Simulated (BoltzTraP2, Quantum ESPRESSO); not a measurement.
# LiHF2: deformation potentials from strained cells, part 3 of 3

Wanted: volume and shear deformation potentials of LiHF2, with elastic constants from the same runs. The cell was relaxed beforehand at this level; its volume lies 1.7 % over that of the starting entry.

Quantum ESPRESSO 7.5; DFT PBEsol, scalar-relativistic, plane waves, PseudoDojo norm-conserving pseudopotentials.

So far. Step 3 (Curvature at the band edges): The refined gap is 8.221 eV, within a few meV of the value on the ground-state mesh. Step 14 (Deformation potentials): One per cent more volume, by uniform scaling, moves the gap of 8.22 eV by -48 meV.

### 15. Ground state of the strained cell: along x, -1 %

A run of this session that gave no result, listed at the end.

This step: DFT PBEsol, scalar-relativistic, plane waves, PseudoDojo norm-conserving pseudopotentials (Quantum ESPRESSO 7.5).

The cell differs from the one that the last finished run ended in (a 2.971 → 2.949 Å, b 2.971 → 2.949 Å, c 5.359 → 5.383 Å, α 120.9 → 120.4°, β 120.9 → 120.4°, γ 60.4 → 60.9°).

Contents of relax.in:

```
&CONTROL
  calculation   = 'relax'
  prefix        = 'x'
  outdir        = './tmp'
  pseudo_dir    = './pseudo'
  tprnfor       = .true.
  tstress       = .true.
  forc_conv_thr = 2.0d-05
  etot_conv_thr = 1.0d-07
  nstep         = 40
/
&SYSTEM
  ibrav       = 0
  nat         = 4
  ntyp        = 3
  ecutwfc     = 84.0
  occupations = 'fixed'
  nbnd        = 11
/
&ELECTRONS
  conv_thr         = 1.0d-10
  mixing_beta      = 0.7
  electron_maxstep = 100
/
&IONS
/
ATOMIC_SPECIES
 Li      6.9400  Li.upf
 H       1.0080  H.upf
 F      18.9984  F.upf
CELL_PARAMETERS angstrom
     2.534242223   -1.494982430   -0.192182899
     2.534242223    1.494982430   -0.192182899
    -2.826213352    0.000000000    4.580824283
ATOMIC_POSITIONS crystal
 Li     0.000000000   0.000000000   0.000000000
 H      0.000000000   0.000000000   0.500000000
 F      0.183426803   0.183426803   0.760029117
 F      0.816573197   0.816573197   0.239970883
K_POINTS automatic
 6 6 4 0 0 0
```

The run is started by

```sh
> OMP_NUM_THREADS=1 mpirun -n 4 pw.x -nk 4 -in relax.in > relax.out
```

What it wrote:

```text
[banner, memory and clock lines left out]
Program PWSCF v.7.5

     Message from routine setup:
     using ibrav=0 with symmetry is DISCOURAGED, use correct ibrav instead

     G-vector sticks info

     bravais-lattice index     =            0
     lattice parameter (alat)  =       5.5721  a.u.
     unit-cell volume          =     223.2771 (a.u.)^3
     number of atoms/cell      =            4
     number of atomic types    =            3
     number of electrons       =        18.00
     number of Kohn-Sham states=           11
     kinetic-energy cutoff     =      84.0000  Ry
     charge density cutoff     =     336.0000  Ry
     scf convergence threshold =      1.0E-10
     mixing beta               =       0.7000
     number of iterations used =            8  plain     mixing
     energy convergence thresh.=      1.0E-07
     force convergence thresh. =      2.0E-05
     Exchange-correlation= PBESOL
                           (   1   4  10   8   0   0   0)
     nstep                     =           40

     celldm(1)=   5.572062  celldm(2)=   0.000000  celldm(3)=   0.000000
     celldm(4)=   0.000000  celldm(5)=   0.000000  celldm(6)=   0.000000

     crystal axes: (cart. coord. in units of alat)
               a(1) = (   0.859471  -0.507013  -0.065177 )
               a(2) = (   0.859471   0.507013  -0.065177 )
               a(3) = (  -0.958491   0.000000   1.553555 )

     reciprocal axes: (cart. coord. in units 2 pi/alat)
               b(1) = (  0.610308 -0.986168  0.376539 )
               b(2) = (  0.610308  0.986168  0.376539 )
               b(3) = (  0.051209  0.000000  0.675280 )

     PseudoPot. # 1 for Li read from file:
     ./pseudo/Li.upf
     Pseudo is Norm-conserving, Zval =  3.0
     Using radial grid of 1944 points,  4 beta functions with:
                l(1) =   0
                l(2) =   0
                l(3) =   1
[...]
PseudoPot. # 2 for H  read from file:
     ./pseudo/H.upf
     Pseudo is Norm-conserving, Zval =  1.0
     Using radial grid of 1180 points,  3 beta functions with:
[...]
PseudoPot. # 3 for F  read from file:
     ./pseudo/F.upf
     Pseudo is Norm-conserving + core correction, Zval =  7.0
     Using radial grid of  832 points,  5 beta functions with:
[...]
l(4) =   1
                l(5) =   2

     atomic species   valence    mass     pseudopotential
     Li                3.00     6.94000     Li( 1.00)
     H                 1.00     1.00800     H ( 1.00)
     F                 7.00    18.99840     F ( 1.00)

      4 Sym. Ops., with inversion, found

   Cartesian axes

     site n.     atom                  positions (alat units)
         1        Li     tau(   1) = (   0.0000000   0.0000000   0.0000000  )
[...]
ethr =  1.00E-13,  avg # of iterations =  1.0

     End of self-consistent calculation

[...]
k = 0.1906 0.3287-0.0433 (  2889 PWs)   bands (ev):

[...]
k = 0.1906-0.0000-0.0433 (  2892 PWs)   bands (ev):

[...]
k = 0.3180 0.1644 0.3571 (  2904 PWs)   bands (ev):

[...]
k = 0.2795 0.1644-0.1494 (  2903 PWs)   bands (ev):

[...]
k = 0.2924 0.1644 0.0194 (  2898 PWs)   bands (ev):

[...]
k =-0.0889-0.4931 0.1061 (  2891 PWs)   bands (ev):

[...]
k = 0.3813-0.0000-0.0866 (  2914 PWs)   bands (ev):

[...]
k = 0.3941-0.0000 0.0822 (  2910 PWs)   bands (ev):

[...]
k =-0.0889-0.8218 0.1061 (  2920 PWs)   bands (ev):

[...]
k =-0.0000-0.6574-0.0000 (  2900 PWs)   bands (ev):

[...]
k = 0.0128-0.6574 0.1688 (  2904 PWs)   bands (ev):

[...]
k =-0.0256-0.6574-0.3376 (  2898 PWs)   bands (ev):

[...]
k =-0.5975 0.0000-0.2077 (  2919 PWs)   bands (ev):

   -40.8026 -21.5077 -20.3638  -5.9880  -3.2641  -2.8944  -2.0862  -1.5954
    -1.3280  11.4004  12.8781

          k =-0.6359 0.0000-0.7142 (  2904 PWs)   bands (ev):

   -40.8026 -21.5690 -20.2833  -6.1316  -3.4421  -2.5507  -1.7839  -1.6554
    -1.5872  10.8043  12.9494

     highest occupied, lowest unoccupied level (ev):    -0.9981    7.2614

!    total energy              =    -114.04696616 Ry
     estimated scf accuracy    <          1.2E-13 Ry

     The total energy is the sum of the following terms:
     one-electron contribution =     -55.30592824 Ry
     hartree contribution      =      35.33015568 Ry
     xc contribution           =     -25.79953790 Ry
     ewald contribution        =     -68.27165571 Ry

     convergence has been achieved in   4 iterations

     Forces acting on atoms (cartesian axes, Ry/au):

[...]
atom    3 type  3   force =     0.00006195    0.00000000   -0.00000847
     atom    4 type  3   force =    -0.00006195    0.00000000    0.00000847

     Total force =     0.000088     Total SCF correction =     0.000000

     Computing stress (Cartesian axis) and pressure

          total   stress  (Ry/bohr**3)                   (kbar)     P=        7.90
[...]
-0.00000000   0.00002176  -0.00000000           -0.00        3.20       -0.00
  -0.00002610  -0.00000000   0.00006136           -3.84       -0.00        9.03

     Message from routine bfgs:
     history already reset at previous step: exiting
     Energy error            =      8.3E-09 Ry
     Gradient error          =      6.2E-05 Ry/Bohr

     bfgs failed after   5 scf cycles and   4 bfgs steps, convergence not achieved
     (criteria: energy <  1.0E-07 Ry, force <  2.0E-05 Ry/Bohr)

     End of BFGS Geometry Optimization

     Final energy             =    -114.0469661628 Ry

     File ./tmp/x.bfgs deleted, as requested
Begin final coordinates

ATOMIC_POSITIONS (crystal)
[...]
F                0.1834038518        0.1834038518        0.7599474371
F                0.8165961482        0.8165961482        0.2400525629
End final coordinates

     XML data file, charge density, pseudopotentials, collected wavefunctions
```

Run time: 19 s. Hardware: 4 MPI ranks of Arm Neoverse V2, shared host; peak memory 0.11 GiB.

The run stopped before the relaxation met all its tests.

### 16. Ground state of the strained cell: along y, +1 %

A run of this session that gave no result, listed at the end.

The cell differs from the one that the last finished run ended in (a 2.971 → 2.978 Å, b 2.971 → 2.978 Å, c 5.359 → 5.398 Å, α 120.9 → 120.6°, β 120.9 → 120.6°, γ 60.4 → 60.9°).

Changes to relax.in since step 15:

```diff
@@ -31,5 +31,5 @@
 CELL_PARAMETERS angstrom
-     2.534242223   -1.494982430   -0.192182899
-     2.534242223    1.494982430   -0.192182899
-    -2.826213352    0.000000000    4.580824283
+     2.559840629   -1.509932254   -0.192182899
+     2.559840629    1.509932254   -0.192182899
+    -2.854760962    0.000000000    4.580824283
 ATOMIC_POSITIONS crystal
```

What it wrote:

```text
[banner, memory and clock lines left out]
Program PWSCF v.7.5

     Message from routine setup:
     using ibrav=0 with symmetry is DISCOURAGED, use correct ibrav instead

     G-vector sticks info

     bravais-lattice index     =            0
     lattice parameter (alat)  =       5.6280  a.u.
     unit-cell volume          =     227.7878 (a.u.)^3
     number of atoms/cell      =            4
     number of atomic types    =            3
     number of electrons       =        18.00
     number of Kohn-Sham states=           11
     kinetic-energy cutoff     =      84.0000  Ry
     charge density cutoff     =     336.0000  Ry
     scf convergence threshold =      1.0E-10
     mixing beta               =       0.7000
     number of iterations used =            8  plain     mixing
     energy convergence thresh.=      1.0E-07
     force convergence thresh. =      2.0E-05
     Exchange-correlation= PBESOL
                           (   1   4  10   8   0   0   0)
     nstep                     =           40

     celldm(1)=   5.627963  celldm(2)=   0.000000  celldm(3)=   0.000000
     celldm(4)=   0.000000  celldm(5)=   0.000000  celldm(6)=   0.000000

     crystal axes: (cart. coord. in units of alat)
               a(1) = (   0.859529  -0.506997  -0.064530 )
               a(2) = (   0.859529   0.506997  -0.064530 )
               a(3) = (  -0.958556   0.000000   1.538124 )

     reciprocal axes: (cart. coord. in units 2 pi/alat)
               b(1) = (  0.610267 -0.986200  0.380317 )
               b(2) = (  0.610267  0.986200  0.380317 )
               b(3) = (  0.051206  0.000000  0.682054 )

     PseudoPot. # 1 for Li read from file:
     ./pseudo/Li.upf
     Pseudo is Norm-conserving, Zval =  3.0
     Using radial grid of 1944 points,  4 beta functions with:
                l(1) =   0
                l(2) =   0
                l(3) =   1
[...]
PseudoPot. # 2 for H  read from file:
     ./pseudo/H.upf
     Pseudo is Norm-conserving, Zval =  1.0
     Using radial grid of 1180 points,  3 beta functions with:
[...]
PseudoPot. # 3 for F  read from file:
     ./pseudo/F.upf
     Pseudo is Norm-conserving + core correction, Zval =  7.0
     Using radial grid of  832 points,  5 beta functions with:
[...]
l(4) =   1
                l(5) =   2

     atomic species   valence    mass     pseudopotential
     Li                3.00     6.94000     Li( 1.00)
     H                 1.00     1.00800     H ( 1.00)
     F                 7.00    18.99840     F ( 1.00)

      4 Sym. Ops., with inversion, found

   Cartesian axes

     site n.     atom                  positions (alat units)
         1        Li     tau(   1) = (   0.0000000   0.0000000   0.0000000  )
[...]
ethr =  1.00E-13,  avg # of iterations =  1.1

     End of self-consistent calculation

[...]
k = 0.1906 0.3287-0.0437 (  2956 PWs)   bands (ev):

[...]
k = 0.1906-0.0000-0.0437 (  2971 PWs)   bands (ev):

[...]
k = 0.3179 0.1644 0.3607 (  2966 PWs)   bands (ev):

[...]
k = 0.2795 0.1644-0.1509 (  2969 PWs)   bands (ev):

[...]
k = 0.2923 0.1644 0.0196 (  2963 PWs)   bands (ev):

[...]
k =-0.0889-0.4931 0.1071 (  2947 PWs)   bands (ev):

[...]
k = 0.3812-0.0000-0.0875 (  2966 PWs)   bands (ev):

[...]
k = 0.3940-0.0000 0.0830 (  2970 PWs)   bands (ev):

[...]
k =-0.0889-0.8218 0.1071 (  2970 PWs)   bands (ev):

[...]
k =-0.0000-0.6575-0.0000 (  2964 PWs)   bands (ev):

[...]
k = 0.0128-0.6575 0.1705 (  2964 PWs)   bands (ev):

[...]
k =-0.0256-0.6575-0.3410 (  2958 PWs)   bands (ev):

[...]
k =-0.5975 0.0000-0.2098 (  2964 PWs)   bands (ev):

   -41.0008 -21.6264 -20.4875  -6.0944  -3.3426  -2.9828  -2.2244  -1.7091
    -1.4657  11.1664  12.5973

          k =-0.6359 0.0000-0.7213 (  2982 PWs)   bands (ev):

   -41.0008 -21.6864 -20.4089  -6.2332  -3.5278  -2.6283  -1.9200  -1.7953
    -1.7092  10.5674  12.6856

     highest occupied, lowest unoccupied level (ev):    -1.1554    7.0245

!    total energy              =    -114.04704844 Ry
     estimated scf accuracy    <          2.9E-13 Ry

     The total energy is the sum of the following terms:
     one-electron contribution =     -56.21758182 Ry
     hartree contribution      =      35.69514459 Ry
     xc contribution           =     -25.78806005 Ry
     ewald contribution        =     -67.73655115 Ry

     convergence has been achieved in   3 iterations

     Forces acting on atoms (cartesian axes, Ry/au):

[...]
atom    3 type  3   force =    -0.00006354    0.00000000    0.00000949
     atom    4 type  3   force =     0.00006354    0.00000000   -0.00000949

     Total force =     0.000091     Total SCF correction =     0.000001

     Computing stress (Cartesian axis) and pressure

          total   stress  (Ry/bohr**3)                   (kbar)     P=       -0.65
[...]
-0.00000000  -0.00004050   0.00000000           -0.00       -5.96        0.00
  -0.00002758  -0.00000000   0.00001710           -4.06       -0.00        2.51

     Message from routine bfgs:
     history already reset at previous step: exiting
     Energy error            =      8.7E-09 Ry
     Gradient error          =      6.4E-05 Ry/Bohr

     bfgs failed after   5 scf cycles and   4 bfgs steps, convergence not achieved
     (criteria: energy <  1.0E-07 Ry, force <  2.0E-05 Ry/Bohr)

     End of BFGS Geometry Optimization

     Final energy             =    -114.0470484381 Ry

     File ./tmp/x.bfgs deleted, as requested
Begin final coordinates

ATOMIC_POSITIONS (crystal)
[...]
F                0.1834936786        0.1834936786        0.7601741561
F                0.8165063214        0.8165063214        0.2398258439
End final coordinates

     XML data file, charge density, pseudopotentials, collected wavefunctions
```

Wall time 18 s (4 MPI ranks); peak memory 0.11 GiB.

The run stopped before the relaxation met all its tests.

### 17. Outcome

| Item | Value |
| --- | --- |
| modulus for uniform scaling (Voigt) | 57.4 GPa |
| conduction volume potential | -1.291 eV, from the deepest semicore band |
| valence volume potential | 3.493 eV, from the deepest semicore band |
| volume deformation potential of the gap | -4.784 eV, dE_gap/dlnV |

What this shows: The gap changes by -4.78 eV per unit of uniform volume strain; no pressure coefficient is given, since the simple scheme used here fails for monoclinic and triclinic cells, for very soft cells and where levels near the edge can cross. Uniform shrinking of the cell opens the gap. Differences between bands need no reference. Shifts of a single edge depend on the reference, and neither one used here is absolute.

[Launcher and loader lines and one remark on files are left out of these logs.]

[Logs are printed without paths, hosts, clocks, repeated set-up lines and the standing remarks that a program may print on its own settings, such as how far it seeks lower states.]

[Hosts, paths, dates, database ids (printed as entryN), source tags and the programs' standing remarks are cut or masked in the printed files.]
